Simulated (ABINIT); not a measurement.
## Ba2H3I (P-3m1): a self-consistent loop beyond G0W0, cycle by cycle

Wanted: G0W0 and self-consistent gaps of Ba2H3I (P-3m1), with the cost of the cycles.

Calculated with ABINIT 10.8.3; LDA and many-body steps on it, plane waves.

## (1) The starting structure

The structure is trigonal, space group P-3m1 (No. 164). Conventional cell: a = 4.536 Å, b = 4.536 Å, c = 8.120 Å, α = 90.00°, β = 90.00°, γ = 120.00°. Nearest to Ba lie 7 H at 2.64 to 3.02 Å and 3 I at 3.66 Å. H has 4 Ba at 2.64 to 2.67 Å nearest. H has 6 H at 2.87 Å and 6 Ba at 3.02 Å nearest. Nearest to I lie 6 Ba at 3.66 Å. Farther neighbours and most contacts between anions are not listed.

The cell and positions are those that the Materials Project relaxed with its own functionals (PBE, PBE+U or r2SCAN), kept fixed. Spin-orbit coupling is left out unless a step names it.

## (2) Empty states on the mesh, 3×3×1 mesh, 120 bands

This step: ABINIT 10.8.3; DFT, LDA, plane waves, norm-conserving pseudopotentials.

The sums over transitions need many empty states on a uniform mesh; this step solves for them.

run.abi

```
acell 3*1.0 Angstrom
rprim 
  4.536403231722 0.000000000020 0.000000000000
  -2.268201615878 3.928640440471 0.000000000000
  0.000000000000 0.000000000000 8.119554120000
ntypat 3
znucl 56 1 53
natom 6
typat 1 1 2 2 2 3
xred 
  0.666666666667 0.333333333333 0.684719380000
  0.333333333333 0.666666666667 0.315280620000
  0.666666666667 0.333333333333 0.356100520000
  0.333333333333 0.666666666667 0.643899480000
  0.000000000000 0.000000000000 0.500000000000
  0.000000000000 0.000000000000 0.000000000000
pp_dirpath "pseudos"
pseudos "Ba.upf, H.upf, I.upf"
ecut 31
ngkpt 3 3 1
nshiftk 1
shiftk 0 0 0
kptopt 1
chksymbreak 0
iscf -2
irdden 1
istwfk *1
nband 120
nbdbuf 10
tolwfr 1e-09
nstep 60
prtvol 0
indata_prefix "in"
outdata_prefix "out"
tmpdata_prefix "tmp"
```

Run with:

```bash
$ OMP_NUM_THREADS=1 mpirun -n 4 abinit run.abi > log
```

Numbers of over 12 decimals in the logs are rounded to 6 here.

The program printed:

```text
.Version 10.8.3 of ABINIT. v10.8.2 released Aug 2026.

 Symmetries : space group P-3 m 1 (#164); Bravais hP (primitive hexag.)
[... echo of the input left out ...]
== DATASET  1 ==================================================================
-   mpi_nproc: 4, omp_nthreads: 1 (-1 if OMP is not activated)
-    --> not optimal distribution: autoparal keyword recommended in input file <--

--- !DatasetInfo
iteration_state: {dtset: 1, }
dimensions: {natom: 6, nkpt: 3, mband: 120, nsppol: 1, nspinor: 1, nspden: 1, mpw: 8061, }
cutoff_energies: {ecut:  31.0, pawecutdg:  -1.0, }
[...]
1.39699    1.42267    1.45130    1.45130    1.46757    1.47881    1.50157    1.50157
   1.51135    1.51287    1.51287    1.52770    1.52773    1.55191    1.55304    1.56295
 prteigrs : prtvol=0 or 1, do not print more k-points.

== END DATASET(S) ==============================================================
================================================================================

 -outvars: echo values of variables after computation  --------
            nband         120
             nkpt           3
          spgroup         164
 [... the other variables as echoed above ...]

 Calculation completed.
```

It took 42 s on 4 MPI ranks of Arm Neoverse V1, shared host; peak memory 0.38 GiB.

Numbers from this step:

```
gap                                                           : 2.309 eV
k of the valence top                                          : 0, 0, 0
k of the conduction bottom                                    : 0.3333, 0.3333, 0
least direct gap                                              : 2.472 eV
k points computed                                             : 3
lowest point of the top converged band, above the valence top : 36.35 eV
```

On this mesh the gap is 2.309 eV.

The density comes from a self-consistent run that is not shown.

## (3) Screening, 3×3×1 mesh, 110 bands, screening to 106.1 eV

The RPA dielectric matrix is built and inverted for each q.

This step: RPA screening on LDA, plane waves, norm-conserving pseudopotentials.

run.abi: that of step 2 with these lines changed.

```diff
@@ -24,10 +24,11 @@
 chksymbreak 0
-iscf -2
-irdden 1
 istwfk *1
-nband 120
-nbdbuf 10
-tolwfr 1e-09
-nstep 60
-prtvol 0
+occopt 1
+irdwfk 1
+optdriver 3
+nband 110
+ecuteps 3.9
+inclvkb 2
+awtr 1
+symchi 1
 indata_prefix "in"
```

The program printed:

```text
.Version 10.8.3 of ABINIT. v10.8.2 released Aug 2026.

 Symmetries : space group P-3 m 1 (#164); Bravais hP (primitive hexag.)
[... echo of the input left out ...]
== DATASET  1 ==================================================================
-   mpi_nproc: 4, omp_nthreads: 1 (-1 if OMP is not activated)

--- !DatasetInfo
iteration_state: {dtset: 1, }
dimensions: {natom: 6, nkpt: 3, mband: 110, nsppol: 1, nspinor: 1, nspden: 1, mpw: 8061, }
cutoff_energies: {ecut:  31.0, pawecutdg:  -1.0, }
electrons: {nelect:   3.00000000E+01, charge:   0.00000000E+00, occopt:   1.00000000E+00, tsmear:   1.00000000E-02, }

 SCREENING: Calculation of the susceptibility and dielectric matrices

 Based on a program developped by R.W. Godby, V. Olevano, G. Onida, and L. Reining.
 Incorporated in ABINIT by V. Olevano, G.-M. Rignanese, and M. Torrent.
.Using double precision arithmetic ; gwpc =  8

[... cell and pseudopotentials left out ...]
--------------------------------------------------------------------------------

 ==== K-mesh for the wavefunctions ====
 Number of points in the irreducible wedge :     3
[... list of points left out ...]
 Together with 12 symmetry operations and time-reversal symmetry
 yields     9 points in the full Brillouin Zone.

 ==== Q-mesh for the screening function ====
 Number of points in the irreducible wedge :     3
[... list of points left out ...]
 Together with 12 symmetry operations and time-reversal symmetry
 yields     9 points in the full Brillouin Zone.

 setmesh: FFT mesh size selected  =    25x   25x   54
          total number of points  =        33750

 vcoul_init : cutoff-mode = AUXILIARY_FUNCTION
 q-points for optical limit:   1
     1)      0.000010    0.000020    0.000030

- screening: taking advantage of time-reversal symmetry
- Maximum band index for partially occupied states nbvw = 15
- Remaining bands to be divided among processors   nbcw = 95
- Number of bands treated by each node ~23

 Number of electrons calculated from density =   30.0000; Expected =   30.0000
 average of density, n =  0.030721
 r_s =    1.9807
 omega_plasma =   16.9073 [eV]

 calculating chi0 at frequencies [eV] :
  1    0.000000E+00    0.000000E+00
  2    0.000000E+00    1.690732E+01

--------------------------------------------------------------------------------
  q-point number  1        q = ( 0.000000, 0.000000, 0.000000) [r.l.u.]
--------------------------------------------------------------------------------
[... chi0 elements left out ...]
 For q-point:  0.000010 0.000020 0.000030
  dielectric constant =   4.9588
  dielectric constant without local fields =   5.6702

  Average fulfillment of the sum rule on Im[epsilon] for q-point    1 :     84.36  [%]
[... wings left out ...]
  q-point number  2        q = ( 0.333333, 0.000000, 0.000000) [r.l.u.]
--------------------------------------------------------------------------------
[... chi0 elements left out ...]
  Average fulfillment of the sum rule on Im[epsilon] for q-point    2 :     89.00  [%]

 [... 1 further q-points ...]
```

Elapsed: 14 s, on 4 MPI ranks; peak memory 0.8 GiB; 55 s of CPU time.

Numbers from this step:

| Item | Value |
| --- | --- |
| ε∞ with local fields, on this mesh, along the program's q direction | 4.959 |
| the same without local fields | 5.670 |
| plasma frequency | 16.91 eV |
| plane waves in the screening matrix | 361 |

Local fields lower ε∞ by 13 %. On a Γ-centred mesh this coarse the value itself is usually too large, while a short band sum pulls it down.

## (4) G0W0

The self-energy is evaluated for the states that the input lists, and the levels follow from it, in one-shot runs by the linearised quasiparticle equation.

This step: G0W0 on LDA, plane waves, norm-conserving pseudopotentials.

run.abi: that of step 3 with these lines changed.

```diff
@@ -27,8 +27,17 @@
 irdwfk 1
-optdriver 3
+optdriver 4
 nband 110
+gwcalctyp 0
+ecutsigx 31
+symsigma 1
+nkptgw 2
+kptgw 
+  0.0000000000 0.0000000000 0.0000000000
+  0.3333333333 0.3333333333 0.0000000000
+bdgw 
+  14 18
+  14 17
 ecuteps 3.9
-inclvkb 2
-awtr 1
-symchi 1
+irdscr 1
+ppmodel 1
 indata_prefix "in"
```

The program printed:

```text
.Version 10.8.3 of ABINIT. v10.8.2 released Aug 2026.

 Symmetries : space group P-3 m 1 (#164); Bravais hP (primitive hexag.)
[... echo of the input left out ...]
== DATASET  1 ==================================================================
-   mpi_nproc: 4, omp_nthreads: 1 (-1 if OMP is not activated)

--- !DatasetInfo
iteration_state: {dtset: 1, }
dimensions: {natom: 6, nkpt: 3, mband: 110, nsppol: 1, nspinor: 1, nspden: 1, mpw: 8061, }
cutoff_energies: {ecut:  31.0, pawecutdg:  -1.0, }
electrons: {nelect:   3.00000000E+01, charge:   0.00000000E+00, occopt:   1.00000000E+00, tsmear:   1.00000000E-02, }

 SIGMA: Calculation of the GW corrections

 Based on a program developped by R.W. Godby, V. Olevano, G. Onida, and L. Reining.
 Incorporated in ABINIT by V. Olevano, G.-M. Rignanese, and M. Torrent.
.Using double precision arithmetic ; gwpc =  8

[... cell and pseudopotentials left out ...]
--------------------------------------------------------------------------------

 ==== K-mesh for the wavefunctions ====
 Number of points in the irreducible wedge :     3
[... list of points left out ...]
 Together with 12 symmetry operations and time-reversal symmetry
 yields     9 points in the full Brillouin Zone.

 ==== Q-mesh for screening function ====
 Number of points in the irreducible wedge :     3
[... list of points left out ...]
 Together with 12 symmetry operations and time-reversal symmetry
 yields     9 points in the full Brillouin Zone.

 vcoul_init : cutoff-mode = AUXILIARY_FUNCTION
 q-points for optical limit:   1
     1)      0.000010    0.000020    0.000030
 setmesh: FFT mesh size selected  =    40x   40x   80
          total number of points  =       128000

 Number of electrons calculated from density =   30.0000; Expected =   30.0000
 average of density, n =  0.030721
 r_s =    1.9807
 omega_plasma =   16.9073 [eV]

 === KS Band Gaps ===
  >>>> For spin  1
   Minimum direct gap =   2.4719 [eV], located at k-point      :   0.0000  0.0000  0.0000
   Fundamental gap    =   2.3089 [eV], Top of valence bands at :   0.0000  0.0000  0.0000
                                       Bottom of conduction at :   0.3333  0.3333  0.0000
 SIGMA fundamental parameters:
 PLASMON POLE MODEL  1
 number of plane-waves for SigmaX                 8055
 number of plane-waves for SigmaC and W            361
 number of plane-waves for wavefunctions          8055
 number of bands                                   110
 number of independent spin polarizations            1
 number of spinorial components                      1
 number of k-points in IBZ                           3
 number of q-points in IBZ                           3
 number of symmetry operations                      12
 number of k-points in BZ                            9
 number of q-points in BZ                            9
 number of frequencies for dSigma/dE                 9
 frequency step for dSigma/dE [eV]                0.25
 number of omega for Sigma on real axis              0
 max omega for Sigma on real axis  [eV]           0.00
 zcut for avoiding poles [eV]                     0.10

 EPSILON^-1 parameters (SCR file):
 dimension of the eps^-1 matrix on file            361
 dimension of the eps^-1 matrix used               361
 number of plane-waves for wavefunctions          8055
 number of bands                                   110
 number of q-points in IBZ                           3
 number of frequencies                               2
 number of real frequencies                          1
 number of imag frequencies                          1

 matrix elements of self-energy operator (all in [eV])

 Perturbative Calculation

--- !SelfEnergy_ee
iteration_state: {dtset: 1, }
kpoint     : [   0.000,    0.000,    0.000, ]
spin       : 1
KS_gap     :    2.472
QP_gap     :    3.989
Delta_QP_KS:    1.517
data: !SigmaeeData |
     Band     E0 <VxcDFT>   SigX SigC(E0)      Z dSigC/dE  Sig(E)    E-E0       E
       14   1.709 -10.744 -13.929   2.296   0.773  -0.294 -11.431  -0.687   1.023
       15   3.886 -10.469 -13.064   1.774   0.775  -0.290 -11.106  -0.637   3.250
       16   6.358  -8.401  -3.923  -3.404   0.820  -0.220  -7.520   0.881   7.239
       17   6.437  -9.533  -4.745  -3.466   0.813  -0.230  -8.458   1.075   7.512
       18   6.437  -9.533  -4.745  -3.466   0.813  -0.230  -8.458   1.075   7.512

--- !SelfEnergy_ee
iteration_state: {dtset: 1, }
kpoint     : [   0.333,    0.333,    0.000, ]
spin       : 1
KS_gap     :    4.127
QP_gap     :    5.799
Delta_QP_KS:    1.672
data: !SigmaeeData |
     Band     E0 <VxcDFT>   SigX SigC(E0)      Z dSigC/dE  Sig(E)    E-E0       E
       14   2.068 -10.852 -14.136   2.367   0.772  -0.295 -11.559  -0.707   1.361
       15   2.068 -10.852 -14.136   2.367   0.772  -0.295 -11.559  -0.707   1.361
       16   6.195  -8.824  -4.202  -3.438   0.816  -0.226  -7.859   0.965   7.160
       17   6.195  -8.824  -4.202  -3.438   0.816  -0.226  -7.859   0.965   7.160

== END DATASET(S) ==============================================================
================================================================================

 -outvars: echo values of variables after computation  --------
           etotal      0.0000000000E+00
            nband         110
             nkpt           3
          spgroup         164
 [... the other variables as echoed above ...]

 Calculation completed.
```

It took 9.3 s on 4 MPI ranks; peak memory 0.68 GiB; 37 s of CPU time.

This step gave:

| Item | Value |
| --- | --- |
| G0W0 gap on the points computed | 3.91 eV |
| starting gap on the mesh | 2.309 eV |
| k of the valence top | 0, 0, 0 |
| k of the conduction bottom | 0.3333, 0.3333, 0 |
| Z at the valence top | 0.775 |
| Z at the conduction bottom | 0.816 |
| least direct G0W0 gap on the computed points | 3.989 eV |

The gap on the mesh goes from 2.31 eV to 3.91 eV, a correction of +1.60 eV.

## (5) evGW0, cycle 1

This step: evGW0 on LDA, plane waves, norm-conserving pseudopotentials.

run.abi: that of step 4 with these lines changed.

```diff
@@ -29,12 +29,14 @@
 nband 110
-gwcalctyp 0
+gwcalctyp 10
 ecutsigx 31
 symsigma 1
-nkptgw 2
+nkptgw 3
 kptgw 
   0.0000000000 0.0000000000 0.0000000000
+  0.3333333333 0.0000000000 0.0000000000
   0.3333333333 0.3333333333 0.0000000000
 bdgw 
-  14 18
-  14 17
+  10 23
+  10 23
+  10 23
 ecuteps 3.9
```

The program printed:

```text
.Version 10.8.3 of ABINIT. v10.8.2 released Aug 2026.

 Symmetries : space group P-3 m 1 (#164); Bravais hP (primitive hexag.)
[... echo of the input left out ...]
== DATASET  1 ==================================================================
-   mpi_nproc: 4, omp_nthreads: 1 (-1 if OMP is not activated)

--- !DatasetInfo
iteration_state: {dtset: 1, }
dimensions: {natom: 6, nkpt: 3, mband: 110, nsppol: 1, nspinor: 1, nspden: 1, mpw: 8061, }
cutoff_energies: {ecut:  31.0, pawecutdg:  -1.0, }
electrons: {nelect:   3.00000000E+01, charge:   0.00000000E+00, occopt:   1.00000000E+00, tsmear:   1.00000000E-02, }

 SIGMA: Calculation of the GW corrections

 Based on a program developped by R.W. Godby, V. Olevano, G. Onida, and L. Reining.
 Incorporated in ABINIT by V. Olevano, G.-M. Rignanese, and M. Torrent.
.Using double precision arithmetic ; gwpc =  8

[... cell and pseudopotentials left out ...]
--------------------------------------------------------------------------------

 ==== K-mesh for the wavefunctions ====
 Number of points in the irreducible wedge :     3
[... list of points left out ...]
 Together with 12 symmetry operations and time-reversal symmetry
 yields     9 points in the full Brillouin Zone.

 ==== Q-mesh for screening function ====
 Number of points in the irreducible wedge :     3
[... list of points left out ...]
 Together with 12 symmetry operations and time-reversal symmetry
 yields     9 points in the full Brillouin Zone.

 vcoul_init : cutoff-mode = AUXILIARY_FUNCTION
 q-points for optical limit:   1
     1)      0.000010    0.000020    0.000030
 setmesh: FFT mesh size selected  =    40x   40x   80
          total number of points  =       128000

 Number of electrons calculated from density =   30.0000; Expected =   30.0000
[...]
--- !SelfEnergy_ee
iteration_state: {dtset: 1, }
kpoint     : [   0.333,    0.000,    0.000, ]
spin       : 1
KS_gap     :    4.219
QP_gap     :    5.835
Delta_QP_KS:    1.616
data: !SigmaeeData |
     Band     E_DFT   <VxcDFT>   E(N-1)  <Hhartree>   SigX  SigC[E(N-1)]    Z     dSigC/dE  Sig[E(N)]  DeltaE  E(N)_pert E(N)_diago
[...]
--- !SelfEnergy_ee
iteration_state: {dtset: 1, }
kpoint     : [   0.333,    0.333,    0.000, ]
spin       : 1
KS_gap     :    4.127
QP_gap     :    5.799
Delta_QP_KS:    1.672
data: !SigmaeeData |
     Band     E_DFT   <VxcDFT>   E(N-1)  <Hhartree>   SigX  SigC[E(N-1)]    Z     dSigC/dE  Sig[E(N)]  DeltaE  E(N)_pert E(N)_diago
[...]
22     9.806    -8.982     9.806    18.788    -4.156    -3.613     0.814    -0.228    -7.994     0.988    10.794    11.019
       23     9.806    -8.982     9.806    18.788    -4.156    -3.613     0.814    -0.228    -7.994     0.988    10.794    11.019

 New Fermi energy :        1.918999E-01 Ha ,    5.221862E+00 eV

 === QP Band Gaps ===
  >>>> For spin  1
   Minimum direct gap =   4.3673 [eV], located at k-point      :   0.0000  0.0000  0.0000
   Fundamental gap    =   4.3130 [eV], Top of valence bands at :   0.0000  0.0000  0.0000
                                       Bottom of conduction at :   0.3333  0.3333  0.0000

 writing QP data on file : out_QPS

 Convergence of QP corrections
 >>>>> For spin  1 <<<<<
.  kptgw no:  1; Maximum DeltaE = (   0.000   0.000) for band index:  8
.  kptgw no:  2; Maximum DeltaE = (  -0.722  -0.000) for band index: 14
.  kptgw no:  3; Maximum DeltaE = (  -0.850   0.000) for band index: 11

== END DATASET(S) ==============================================================
================================================================================

 -outvars: echo values of variables after computation  --------
           etotal      0.0000000000E+00
            nband         110
             nkpt           3
          spgroup         164
 [... the other variables as echoed above ...]

 Calculation completed.
```

Run time: 39 s. Hardware: 4 MPI ranks; peak memory 1.1 GiB.

This step gave:

```yaml
quasiparticle_gap_on_the_points_computed: 4.313 eV
gap_of_the_density_functional_on_the_mesh: 2.309 eV
k_of_the_valence_top: 0, 0, 0
k_of_the_conduction_bottom: 0.3333, 0.3333, 0
z_at_the_valence_top: 0.775
z_at_the_conduction_bottom: 0.816
least_direct_quasiparticle_gap_on_the_computed_points: 4.368 eV
```

Against G0W0 in ABINIT (3×3×1 mesh, 110 bands, screening to 106.1 eV, Godby-Needs plasmon pole), the gap moves by +0.403 eV. This first cycle still uses the starting levels; it takes the full correction, at all points of the mesh, and its linearised value is 3.910 eV.

## (6) evGW0, cycle 2

The corrected levels of the last cycle go back in.

run.abi: that of step 5 with these lines changed.

```diff
@@ -44,2 +44,3 @@
 ppmodel 1
+irdqps 1
 indata_prefix "in"
```

The program printed:

```text
.Version 10.8.3 of ABINIT. v10.8.2 released Aug 2026.

 Symmetries : space group P-3 m 1 (#164); Bravais hP (primitive hexag.)
[... echo of the input left out ...]
== DATASET  1 ==================================================================
-   mpi_nproc: 4, omp_nthreads: 1 (-1 if OMP is not activated)

--- !DatasetInfo
iteration_state: {dtset: 1, }
dimensions: {natom: 6, nkpt: 3, mband: 110, nsppol: 1, nspinor: 1, nspden: 1, mpw: 8061, }
cutoff_energies: {ecut:  31.0, pawecutdg:  -1.0, }
[...]
Convergence of QP corrections
 >>>>> For spin  1 <<<<<
.  kptgw no:  1; Maximum DeltaE = (   0.049   0.000) for band index: 13
.  kptgw no:  2; Maximum DeltaE = (   0.060   0.002) for band index: 14
.  kptgw no:  3; Maximum DeltaE = (   0.072   0.000) for band index: 11

== END DATASET(S) ==============================================================
================================================================================

 -outvars: echo values of variables after computation  --------
           etotal      0.0000000000E+00
            nband         110
             nkpt           3
          spgroup         164
 [... the other variables as echoed above ...]

 Calculation completed.
```

Wall time 38 s (4 MPI ranks); peak memory 1.1 GiB; 2.5 min of CPU time.

Numbers from this step:

```
quasiparticle gap on the points computed              : 4.140 eV
gap of the density functional on the mesh             : 2.309 eV
k of the valence top                                  : 0, 0, 0
k of the conduction bottom                            : 0.3333, 0.3333, 0
least direct quasiparticle gap on the computed points : 4.199 eV
```

Against the cycle before, the gap moves by −0.173 eV.

[end of part 1 of 3]

[Paths, hosts, dates, memory and timing lines, banners, echoed tables and standing remarks are left out of the program output.]

[Logs are printed without paths, hosts, clocks, repeated set-up lines and the standing remarks that a program may print on its own settings, such as how far it seeks lower states.]

[Runs of the session that timed out or met a known fault of the program may be left out.]

[Hosts, paths, dates, database ids (printed as entryN), source tags and the programs' standing remarks are cut or masked in the printed files.]

[G0W0 gaps are taken among the corrected bands and points alone; a level outside them can change the order at an edge.]

[Where the unnamed code stands beside ABINIT at settings called matched, ABINIT's density can come from a denser mesh and the files from another edition; pairs whose starting gaps differed by over 0.03 eV were left out, so agreement reads better than it is.]
